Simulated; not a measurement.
## H_i (antibonding, by As) (−1) in a 24-atom cell of As2Ir (P2_1/c)

Aim: the structure, spin and electronic states of H_i (antibonding, by As) in As2Ir (P2_1/c) with charge −1. The model is a cell of 24 host atoms with 1 H put in.

Main program and level: unnamed code; plane-wave PAW DFT, PBEsol; relaxation and single points of a defect supercell at fixed charge in a uniform background.

**1. The starting structure**

The cell holds 25 atoms: 16 As, 8 Ir and 1 H. Cell: a = 8.659 Å, b = 6.735 Å, c = 8.581 Å, α = 67.6°, β = 72.6°, γ = 66.4°. It derives from As2Ir (space group P2_1/c). Nearest the centre at fractional (0.329, 0.240, 0.380): H25 at 0.00 Å, As13 at 1.51 Å, As11 at 1.95 Å, Ir19 at 1.96 Å, As3 at 2.41 Å, As7 at 2.64 Å, Ir24 at 2.76 Å, Ir22 at 2.86 Å. The cell carries charge −1.

Known beforehand: the electronic dielectric constant, principal values (18.99, 19.56, 22.36), and the static one, principal values (26.64, 26.93, 29.56), computed on the host (DFPT, PBEsol).

The cell's shortest repeat is 6.7 Å.

The total moment is held at 2 μB.

**2. Relaxation, PBEsol**

Each atom starts 0.05 Å or so off its site in a random direction. Forces are taken at one point at (¼, ¼, ¼). The cell holds 1 electron more than the neutral one, with a uniform background that keeps it neutral on the whole. The moment is locked at 2 μB to get this spin state; other moments, where tried, are runs of their own.

Input file qm1_M2.relax/input.yaml:

```yaml
crystal:
  lattice:
    - [-2.40789204, 6.07657156, 5.6798892]
    - [3.65017187, 0.0, 5.6602695]
    - [6.05806391, 6.07657156, -0.0196197]
  atoms:
    - { symbol: As, position: [0.29715873, 0.57876461, 0.57552255] }
    - { symbol: As, position: [0.79715873, 0.0787646, 0.07552255] }
    - { symbol: As, position: [0.07552255, 0.54855412, 0.29715873] }
    - { symbol: As, position: [0.57552255, 0.04855412, 0.79715873] }
    - { symbol: As, position: [0.20284127, 0.9212354, 0.92447745] }
    - { symbol: As, position: [0.70284127, 0.4212354, 0.42447745] }
    - { symbol: As, position: [0.42447745, 0.95144588, 0.20284127] }
    - { symbol: As, position: [0.92447745, 0.45144588, 0.70284127] }
    - { symbol: As, position: [0.10886935, 0.07694027, 0.26130427] }
    - { symbol: As, position: [0.60886935, 0.57694027, 0.76130427] }
    - { symbol: As, position: [0.26130427, 0.05288612, 0.60886935] }
    - { symbol: As, position: [0.76130427, 0.55288612, 0.10886935] }
    - { symbol: As, position: [0.39113065, 0.42305973, 0.23869573] }
    - { symbol: As, position: [0.89113065, 0.92305973, 0.73869573] }
    - { symbol: As, position: [0.23869573, 0.44711388, 0.89113065] }
    - { symbol: As, position: [0.73869573, 0.94711388, 0.39113065] }
    - { symbol: Ir, position: [0.01031504, 0.78287588, 0.48981314] }
    - { symbol: Ir, position: [0.51031504, 0.28287588, 0.98981314] }
    - { symbol: Ir, position: [0.48981314, 0.21699594, 0.51031504] }
    - { symbol: Ir, position: [0.98981314, 0.71699594, 0.01031504] }
    - { symbol: Ir, position: [0.48968496, 0.71712412, 0.01018686] }
    - { symbol: Ir, position: [0.98968496, 0.21712412, 0.51018686] }
    - { symbol: Ir, position: [0.01018686, 0.28300406, 0.98968496] }
    - { symbol: Ir, position: [0.51018686, 0.78300406, 0.48968496] }
  supercell: [1, 1, 1]
  defects:
    - { interstitial: { symbol: H, position: [0.32942, 0.240022, 0.380176] } }
total_charge: -1
basis:
  ecutwfc: 420
  xc_grid: 2
hamiltonian:
  xc: pbesol
  pseudopotentials: { kind: paw, paw: { folder: soft_1 }, xc_functional: pbe }
kpoints:
  mp_grid: { grid: [1, 1, 1], shift: [0.25, 0.25, 0.25] }
magnetization:
  spin_polarized: true
  initial_magnetization: 2
  spin_locking: { lock_magnetization: hard }
scf:
  occupations: { method: fixed }
  max_iter: 60
output:
  forces: true
  charged_corrections:
    epsilon: [[19.36, 0.0, -0.27], [0.0, 22.36, 0.0], [-0.27, 0.0, 19.19]]
    static_epsilon: [[26.76, 0.0, -0.14], [0.0, 29.56, 0.0], [-0.14, 0.0, 26.81]]
relax:
  f_tol: 0.02
  max_steps: 80
  random_displacement: { amplitude: 0.05, seed: 1624 }
checkpoint:
  write: "../qm1_M2.relax.run"
  compress: false
  write_wavefunctions: true
  write_every: 100000
```

Command:

```bash
$ dft run input.yaml --threads 8 --pin off --max-ram 15073MiB --backend cpu --events-out ev --progress --plain --runs-dir out
```

Numbers of over 12 decimals in the logs are rounded to 6 here.

The log of the run:

```text
[... repeated set-up lines and file paths are left out, and long positions are rounded to six places ...]
Engine: dft, aarch64-unknown-linux-gnu
Pseudopotentials: kind: paw
Pseudopotential: As, paw, valence charge 15, recommended cutoff 420 eV (normal), soft_1/As.paw
Pseudopotential: Ir, paw, valence charge 17, recommended cutoff 420 eV (normal), soft_1/Ir.paw
Pseudopotential: H, paw, valence charge 1, recommended cutoff 420 eV (normal), soft_1/H.paw
Functional definition: PBEsol
  exchange = pbesol_x
  correlation = pbesol_c
Crystal: 25 atoms, lattice volume = 417.605 Å³
Basis set: ecut = 420 eV, 8179 PW (Γ), exchange–correlation on 120×96×120 points (8 copies of the dense FFT grid, shifted against one another)
Bands: 228, of which v1, the nominal top of the filled ones, is band 189 counted from 1 (188 counted from 0)
Symmetry: 1 space group operations
k-points: 1
Non-local potential: As, projectors of the file, l = 0: 2, l = 1: 2, l = 2: 3, l = 3: 1
Non-local potential: Ir, projectors of the file, l = 0: 3, l = 1: 2, l = 2: 2, l = 3: 1
Non-local potential: H, projectors of the file, l = 0: 2, l = 1: 1
PAW form: soft (Blöchl's): semilocal exchange-correlation on the pseudo side does not see the compensation charge
PAW frozen core: As, regenerated for the run's functional, and the local potential with it (the file was generated under x = pbe(κ = 0.804, μ = 0.219515), c = pbe(β = 0.066725))
PAW frozen core: Ir, regenerated for the run's functional, and the local potential with it (the file was generated under x = pbe(κ = 0.804, μ = 0.219515), c = pbe(β = 0.066725))
PAW one-centre angular grid: As, 590 points (default); XC on 64 Gauss nodes
PAW one-centre angular grid: Ir, 590 points (default); XC on 64 Gauss nodes
PAW one-centre angular grid: H, 110 points (default); XC on 64 Gauss nodes
Initial density: superposition of atomic densities (chi_scale 0.1, normalization cell)
Starting moments: Σ|m| = 2 μB on 25 of 25 sites
Initial wavefunctions: pseudopotential atomic-orbital guess
Functional: x = pbesol(κ = 0.804, μ = 0.123457), c = pbesol(β = 0.046)
iter 1 solved again at ethr=2.34e-3 eV; its pass at ethr=3.10e-3 eV (dr2=8.85e0 eV) is discarded
SCF iter   1: F=—  HF=-171423.784597 eV  |F-HF|=—  |Δ(HF+E_count)|=         —  Δρ=2.46e-2 (↑2.46e-2 ↓2.22e-2)  dr2=8.90e0  dr2_m=2.04e-1  M=2.000 μB ∫|m|=2.013 μB  β_m=0.30  ethr=2.34e-3  ⟨swp⟩=1.0  Hψ=1748  notcnv=0  defer=64
preconditioner: auto → Resta (q_TF=auto, 2.683 Å⁻¹)  ε∞=6.5  [insulator: Δε(μ)=0.153 eV  Ē_g=9.590 eV  n_scr=138 (ndim 8)  ℏωp=22.5 eV  f_vac=0.000  ε∞_Penn≈6.5]
spin=Collinear: Resta preconditioning applied to the charge; magnetization (m = ρ↑ − ρ↓) channel mixes plain (no charge-response kernel on spin).
SCF iter   2: F=—  HF=-171422.525490 eV  |F-HF|=—  |Δ(HF+E_count)|=    1.26e0  Δρ=1.82e-2 (↑1.82e-2 ↓1.68e-2)  dr2=4.08e0  dr2_m=1.04e-1  M=2.000 μB ∫|m|=2.016 μB  β_m=0.63  ethr=2.34e-3  ⟨swp⟩=2.0  Hψ=396  notcnv=0  defer=74
SCF iter   3: F=—  HF=-171421.403726 eV  |F-HF|=—  |Δ(HF+E_count)|=    1.12e0  Δρ=4.51e-3 (↑4.51e-3 ↓4.18e-3)  dr2=5.61e-1  dr2_m=1.88e-3  M=2.000 μB ∫|m|=2.037 μB  β_m=0.60  ethr=1.08e-3  ⟨swp⟩=2.0  Hψ=555  notcnv=0  defer=69
SCF iter   4: F=—  HF=-171421.306621 eV  |F-HF|=—  |Δ(HF+E_count)|=   9.71e-2  Δρ=1.41e-3 (↑1.41e-3 ↓1.33e-3)  dr2=4.65e-2  dr2_m=3.85e-4  M=2.000 μB ∫|m|=2.047 μB  β_m=0.67  ethr=1.48e-4  ⟨swp⟩=3.0  Hψ=676  notcnv=0  defer=74
SCF iter   5: F=—  HF=-171421.305996 eV  |F-HF|=—  |Δ(HF+E_count)|=   6.25e-4  Δρ=8.63e-4 (↑8.63e-4 ↓8.28e-4)  dr2=2.09e-2  dr2_m=1.15e-4  M=2.000 μB ∫|m|=2.047 μB  β_m=0.71  ethr=1.23e-5  ⟨swp⟩=2.5  Hψ=517  notcnv=0  defer=74
SCF iter   6: F=—  HF=-171421.305079 eV  |F-HF|=—  |Δ(HF+E_count)|=   9.17e-4  Δρ=3.53e-4 (↑3.53e-4 ↓3.50e-4)  dr2=3.55e-3  dr2_m=1.41e-5  M=2.000 μB ∫|m|=2.048 μB  β_m=0.71  ethr=5.52e-6  ⟨swp⟩=2.0  Hψ=474  notcnv=0  defer=74
SCF iter   7: F=—  HF=-171421.305097 eV  |F-HF|=—  |Δ(HF+E_count)|=   1.78e-5  Δρ=1.69e-4 (↑1.69e-4 ↓1.51e-4)  dr2=9.97e-4  dr2_m=2.98e-6  M=2.000 μB ∫|m|=2.048 μB  β_m=0.66  ethr=9.40e-7  ⟨swp⟩=2.0  Hψ=512  notcnv=0  defer=74
SCF iter   8: F=—  HF=-171421.305047 eV  |F-HF|=—  |Δ(HF+E_count)|=   4.93e-5  Δρ=4.69e-5 (↑4.69e-5 ↓4.67e-5)  dr2=5.81e-5  dr2_m=8.85e-8  M=2.000 μB ∫|m|=2.048 μB  β_m=0.66  ethr=2.64e-7  ⟨swp⟩=2.0  Hψ=489  notcnv=0  defer=74
SCF iter   9: F=—  HF=-171421.305049 eV  |F-HF|=—  |Δ(HF+E_count)|=   1.92e-6  Δρ=2.69e-5 (↑2.69e-5 ↓2.34e-5)  dr2=1.87e-5  dr2_m=9.40e-8  M=2.000 μB ∫|m|=2.048 μB  β_m=0.65  ethr=1.54e-8  ⟨swp⟩=2.0  Hψ=718  notcnv=0  defer=74
SCF iter  10: F=-171421.305048 eV  HF=-171421.305049 eV  |F-HF|=1.67e-6  |Δ(HF+E_count)|=   6.24e-8  Δρ=9.79e-6 (↑9.79e-6 ↓9.43e-6)  dr2=2.43e-6  dr2_m=6.11e-9  M=2.000 μB ∫|m|=2.048 μB  ethr=2.65e-9  ⟨swp⟩=3.0  Hψ=1220  notcnv=0
SCF 1 converged in 10 iterations: F = -171421.305048 eV  dr2 = 2.43e-6
  greatest PAW one-centre occupation: 1.000 electrons in one spin orbital (limit 2), on the Ir atom at site 23 (counted from 0), in its partial waves of l = 0
relax step   1: F+E_penalty+E_count = -171421.30504770 eV  Δ(F+E_penalty+E_count) = +0.000e0 eV  max|allowed force component| = 2.489e0 eV/Å  Δτ_max = 0.0000 Å  (10 SCF iters, dr2 threshold 1.00e-5 eV, accepted)
[... the SCF cycles and remarks between the steps are left out from here to the last step ...]
relax step   2: F+E_penalty+E_count = -171421.87131586 eV  Δ(F+E_penalty+E_count) = -5.663e-1 eV  max|allowed force component| = 9.420e-1 eV/Å  Δτ_max = 0.1791 Å  (8 SCF iters, dr2 threshold 1.00e-4 eV, accepted)
relax step   3: F+E_penalty+E_count = -171422.25799299 eV  Δ(F+E_penalty+E_count) = -3.867e-1 eV  max|allowed force component| = 7.024e-1 eV/Å  Δτ_max = 0.1294 Å  (7 SCF iters, dr2 threshold 5.55e-5 eV, accepted)
relax step   4: F+E_penalty+E_count = -171422.34594845 eV  Δ(F+E_penalty+E_count) = -8.796e-2 eV  max|allowed force component| = 3.647e-1 eV/Å  Δτ_max = 0.1805 Å  (5 SCF iters, dr2 threshold 7.07e-5 eV, accepted)
relax step   5: F+E_penalty+E_count = -171422.38186823 eV  Δ(F+E_penalty+E_count) = -3.592e-2 eV  max|allowed force component| = 1.459e-1 eV/Å  Δτ_max = 0.1461 Å  (5 SCF iters, dr2 threshold 3.58e-5 eV, accepted)
relax step   6: F+E_penalty+E_count = -171422.41194639 eV  Δ(F+E_penalty+E_count) = -3.008e-2 eV  max|allowed force component| = 2.264e-1 eV/Å  Δτ_max = 0.1952 Å  (7 SCF iters, dr2 threshold 3.41e-6 eV, accepted)
[...]
SCF iter   4: F=—  HF=-171422.485686 eV  |F-HF|=—  |Δ(HF+E_count)|=   8.13e-5  Δρ=5.72e-5 (↑5.72e-5 ↓5.65e-5)  dr2=3.23e-5  dr2_m=1.26e-6  M=2.000 μB ∫|m|=2.041 μB  β_m=0.66  ethr=2.90e-7  ⟨swp⟩=2.0  Hψ=523  notcnv=0  defer=69
SCF iter   5: F=—  HF=-171422.485835 eV  |F-HF|=—  |Δ(HF+E_count)|=   1.48e-4  Δρ=2.98e-5 (↑2.98e-5 ↓2.51e-5)  dr2=1.35e-5  dr2_m=2.38e-7  M=2.000 μB ∫|m|=2.041 μB  β_m=0.72  ethr=8.54e-9  ⟨swp⟩=2.0  Hψ=643  notcnv=0  defer=68
SCF iter   6: F=—  HF=-171422.485834 eV  |F-HF|=—  |Δ(HF+E_count)|=   8.16e-7  Δρ=1.17e-5 (↑1.17e-5 ↓1.03e-5)  dr2=4.50e-6  dr2_m=1.25e-8  M=2.000 μB ∫|m|=2.041 μB  β_m=0.63  ethr=3.57e-9  ⟨swp⟩=2.0  Hψ=510  notcnv=0  defer=68
SCF iter   7: F=—  HF=-171422.485833 eV  |F-HF|=—  |Δ(HF+E_count)|=   4.38e-7  Δρ=4.03e-6 (↑4.03e-6 ↓3.72e-6)  dr2=2.92e-7  dr2_m=2.66e-9  M=2.000 μB ∫|m|=2.041 μB  β_m=0.74  ethr=1.19e-9  ⟨swp⟩=2.0  Hψ=504  notcnv=0  defer=68
SCF iter   8: F=—  HF=-171422.485833 eV  |F-HF|=—  |Δ(HF+E_count)|=   5.41e-8  Δρ=2.13e-6 (↑2.13e-6 ↓2.03e-6)  dr2=1.05e-7  dr2_m=4.11e-10  M=2.000 μB ∫|m|=2.041 μB  β_m=0.75  ethr=2.65e-11  ⟨swp⟩=4.0  Hψ=1534  notcnv=0
SCF iter   9: F=-171422.485833 eV  HF=-171422.485833 eV  |F-HF|=2.83e-8  |Δ(HF+E_count)|=   1.28e-9  Δρ=1.09e-6 (↑1.08e-6 ↓1.09e-6)  dr2=3.49e-8  dr2_m=5.71e-11  M=2.000 μB ∫|m|=2.041 μB  ethr=2.65e-11  ⟨swp⟩=3.0  Hψ=1212  notcnv=0
SCF 18 converged in 9 iterations: F = -171422.485833 eV  dr2 = 3.49e-8
relax step  18: F+E_penalty+E_count = -171422.48583330 eV  Δ(F+E_penalty+E_count) = -9.750e-4 eV  max|allowed force component| = 1.696e-2 eV/Å  Δτ_max = 0.0167 Å  (9 SCF iters, accepted)
NSCF: frozen V_eff on 1 k-points
the band table was solved once a step of the walk had ended and its energy, with any forces and stress, was formed, with the checks that follow a solve (1723 applications of the Hamiltonian). They found nothing against the state; [...]
SCF converged after 9 iterations
Stability checked in part: among states of this total moment the steps that led to this state did not find it unstable. No probe was made; neither looks for a lower state of another moment (fixed_total_moment; see scf.lower_state_search)
Magnetization: 2.0000 μB (190.0000 up, 188.0000 down)
Absolute magnetization: 2.0276 μB (∫|ρ↑−ρ↓|, with the PAW one-centre terms)
Spin contamination: 0.0015 ħ² per cell (⟨S²⟩ above its minimum at these occupations)
Per-site moments (μB) at R_I (Å): [(0.021495, 1.011012), (0.014516, 1.014983), (0.018361, 1.008698), [... 22 left out ...]
Free energy (F): -171422.485833 eV
Harris-Foulkes:  -171422.485833 eV  (|F-HF|=2.83e-8)
Internal energy: -171422.485833 eV  (E = F + TS)
E sigma→0 (E₀):  -171422.485833 eV
Fermi energy:    15.848480 (↑ 15.911671, ↓ 14.603738) eV
--- Per-component energies (eV) ---
  E_band       = -4661.541488
  E_kinetic    = 5942.061019
  E_local      = -40131.588134  (includes V_loc(G=0)·N_el)
  E_nonlocal   = -4708.631357
  E_hartree    = 20809.381748
  E_xc         = -2987.293767
  E_vxc        = -3277.522895  (∫ρ·V_xc dr)
  E_paw        = -104596.806623  (= ΣΔE_a)
  E_vpaw       = -4104.632115  (= ΣTr[D̂ρ^β])
  E_aug_tail   = 0.001901  (compensation charges beyond the density's cutoff)
  E_ewald      = -45767.196288
  E_core_change = 17.585668  (= ΣΔE_core)
  E_smearing   = -0.000000  (= −TS)
  E_closure    = 0.000000  (closes the sum)
  E_deformation_potential = -21.446902  (in the stress; not in F)
  Σ components = -171422.485833   (vs F -171422.485833, Δ=0.00e0)
--- Forces (eV/Å), atoms counted from 1 ---
  atom   1  As    -0.00108631    -0.00025428    -0.00610482
  atom   2  As     0.00508870     0.00012762     0.00449217
  atom   3  As    -0.00739195     0.00734207     0.00359010
  atom   4  As    -0.00435547    -0.00071215    -0.00816496
  atom   5  As     0.00646792     0.00112233     0.00072804
  atom   6  As     0.00092297    -0.00701559    -0.01099398
  atom   7  As     0.00604590    -0.00359372     0.00593005
  atom   8  As     0.00342737     0.00625507    -0.00352078
  atom   9  As    -0.00275942    -0.00455730     0.00088033
  atom  10  As     0.00107772    -0.00202667     0.00194204
  atom  11  As     0.00988030    -0.00515322    -0.00238393
  atom  12  As    -0.00107945     0.00235926    -0.00430992
  atom  13  As     0.00089034     0.00179364    -0.00260986
  atom  14  As    -0.00128285     0.00675005     0.00381406
  atom  15  As    -0.00046377     0.00099830    -0.00287174
  atom  16  As     0.00970336     0.00018101     0.00000288
  atom  17  Ir     0.00744614     0.00125731     0.00023933
  atom  18  Ir     0.00826393     0.00336974     0.00718968
  atom  19  Ir    -0.00788067    -0.00330249    -0.01523960
  atom  20  Ir    -0.00376572     0.00207965    -0.00496083
  atom  21  Ir    -0.01661196    -0.00768732     0.00364584
  atom  22  Ir    -0.01695747    -0.00620740     0.00799995
  atom  23  Ir     0.00617698    -0.00571877     0.00327395
  atom  24  Ir     0.00035362     0.00163247     0.01368905
  atom  25  H     -0.00209874     0.01093535     0.00372598
  max |Σ_I F_I| component: 2.50e-5 eV/Å
--- Charged-cell corrections in eV (Makov–Payne, q = -1.000 e, ε = [[26.760, 0.000, -0.140], [0.000, 29.560, 0.000], [-0.140, 0.000, 26.810]]) ---
  F (periodic)     = -171422.485833  (uncorrected; the corrections below are reported, never added to it)
  E_corr1          = +0.098710  (monopole, q²α_M/2ε̄L, of the cell on which ε is isotropic)
  F Makov-Payne    = -171422.387123  (F + E_corr1; no measured alignment; for a localised charge, not one spread in a band: unchecked)
  no potential alignment in this run, which stands beside a crystal: run the host's input off dft write-host-input, and read the two finished runs by dft place-levels (neither reads a slab, a wire or a sheet, whose cell leaves a vacuum)
--- Band table (eV) ---
  k-point 0 ↑: bands = ["-77.4024", "-77.3664", "-77.3304", "-77.3058", [... 220 left out ...] "22.2740", "22.3208", "22.4443", "22.4835"]
  k-point 0 ↓: bands = ["-77.3118", "-77.2706", "-77.2581", "-77.2339", [... 220 left out ...] "22.3181", "22.3711", "22.4976", "22.5347"]
--- Relaxed structure (18 steps of the walk, 16 accepted, 0 SCFs on fresh bases) ---
  F+E_penalty+E_count = -171422.48583330 eV   max|allowed force component| = 1.696e-2 eV/Å
  atoms:
    - { symbol: As, position: [0.288802, 0.592885, 0.578112] }
    - { symbol: As, position: [0.789104, 0.093279, 0.077088] }
    - { symbol: As, position: [0.067271, 0.559791, 0.297975] }
    - { symbol: As, position: [0.569596, 0.061952, 0.795905] }
    - { symbol: As, position: [0.196025, 0.921166, 0.925608] }
    - { symbol: As, position: [0.700701, 0.419353, 0.419783] }
    - { symbol: As, position: [0.416059, 0.954893, 0.197787] }
    - { symbol: As, position: [0.917436, 0.454283, 0.703263] }
    - { symbol: As, position: [0.102758, 0.090517, 0.260087] }
    - { symbol: As, position: [0.603337, 0.589739, 0.757970] }
    - { symbol: As, position: [0.249571, 0.067870, 0.615716] }
    - { symbol: As, position: [0.753543, 0.568960, 0.106754] }
    - { symbol: As, position: [0.380021, 0.435636, 0.235439] }
    - { symbol: As, position: [0.883925, 0.924498, 0.739970] }
    - { symbol: As, position: [0.232756, 0.446264, 0.892041] }
    - { symbol: As, position: [0.741556, 0.937533, 0.390954] }
    - { symbol: Ir, position: [0.006347, 0.787866, 0.492904] }
    - { symbol: Ir, position: [0.503561, 0.291365, 0.991093] }
    - { symbol: Ir, position: [0.480722, 0.232117, 0.510820] }
    - { symbol: Ir, position: [0.980541, 0.728532, 0.012887] }
    - { symbol: Ir, position: [0.483411, 0.725450, 0.005702] }
    - { symbol: Ir, position: [0.983904, 0.223987, 0.508522] }
    - { symbol: Ir, position: [0.004605, 0.286725, 0.987624] }
    - { symbol: Ir, position: [0.504289, 0.784673, 0.484772] }
    - { symbol: H, position: [0.468190, 0.085473, 0.385066] }
```

It took 79 s on 8 threads of Arm Neoverse V2, shared host; peak memory 1.4 GiB; 9.8 min of CPU time.

The steps of the relaxation:

```csv
step,energy less that of the first step (eV),largest force component (eV/Å)
1,0.0000,2.4888
2,-0.5663,0.9420
3,-0.9529,0.7024
4,-1.0409,0.3647
5,-1.0768,0.1459
6,-1.1069,0.2264
7,-1.1280,0.2647
8,-1.1414,0.1848
9,-1.1429,0.1553
10,-1.1504,0.0927
11,-1.1534,0.0543
12,-1.1640,0.1622
13,-1.1442,0.3385
14,-1.1758,0.1082
15,-1.1793,0.0723
16,-1.1798,0.0411
17,-1.1515,0.3321
18,-1.1808,0.0170
```

Relaxation steps 13, 17 were tried and not accepted.

The atoms that moved most (Å, from the sites as typed, ahead of the random displacement, the mean shift of all atoms taken out):

```csv
atom,dx,dy,dz,length
H25,-0.873,0.880,-0.087,1.242
As11,0.120,-0.023,0.017,0.124
Ir19,0.076,-0.045,0.033,0.095
As13,0.049,-0.081,0.007,0.094
As1,0.083,-0.028,0.032,0.093
As12,0.060,-0.053,0.046,0.093
As2,0.078,-0.033,0.036,0.092
Ir20,0.076,-0.034,0.012,0.084
```

Final coordinates:

```xyz
25
Lattice="-2.4079 6.0766 5.6799 3.6502 0.0000 5.6603 6.0581 6.0766 -0.0196" Properties=species:S:1:pos:R:3 pbc="T T T"
As    4.9710    5.2679    4.9849
As   -1.0926    5.2635    5.0085
As    3.6865    2.2194    3.5448
As    3.6763    8.2976    3.5703
As    8.4978    6.8157    6.3093
As    2.3866    6.8087    6.3453
As    3.6819    3.7301    7.7642
As    3.7095    9.8483    7.7685
As    1.6586    2.2049    1.0909
As    5.2917    8.2721    6.7501
As    3.3768    5.2580    1.7896
As    0.9091    5.2277    7.4984
As    2.1014    3.7399    4.6197
As    5.7290    9.8677   10.2390
As    6.4725    6.8349    3.8305
As    4.0050    6.8818    9.5110
Ir    5.8466    3.0337    4.4859
Ir    5.8551    9.0824    4.4899
Ir    2.7843    6.0252    4.0343
Ir    0.3763    6.0366    9.6928
Ir    1.5186    2.9721    6.8519
Ir    1.5291    9.0688    6.8463
Ir    7.0186    6.0294    1.6297
Ir    4.5867    6.0101    7.2963
H     1.5174    5.1849    3.1355
```

The largest force component ends at 0.0170 eV/Å, within the tolerance of 0.02 eV/Å. The energy fell by 1.18 eV, counted from the randomly displaced start.

Neighbours of H25 at the end:

```csv
atom,distance (Å)
Ir19,1.766
Ir24,1.807
As13,2.152
As16,2.178
As11,2.297
As7,2.321
Ir18,3.098
As2,3.213
```

[end of part 1 of 2]

[Logs are printed without paths, hosts, clocks, repeated set-up lines and the standing remarks that a program may print on its own settings, such as how far it seeks lower states.]

[Hosts, paths, dates, database ids (printed as entryN), source tags and the programs' standing remarks are cut or masked in the printed files.]

[A defect's name tells the site on which it was built; relaxed atoms can leave that site.]

[For some hosts the program warned that the k-mesh of the response run may be too coarse for force constants and the static dielectric constant; such warnings are not shown here.]
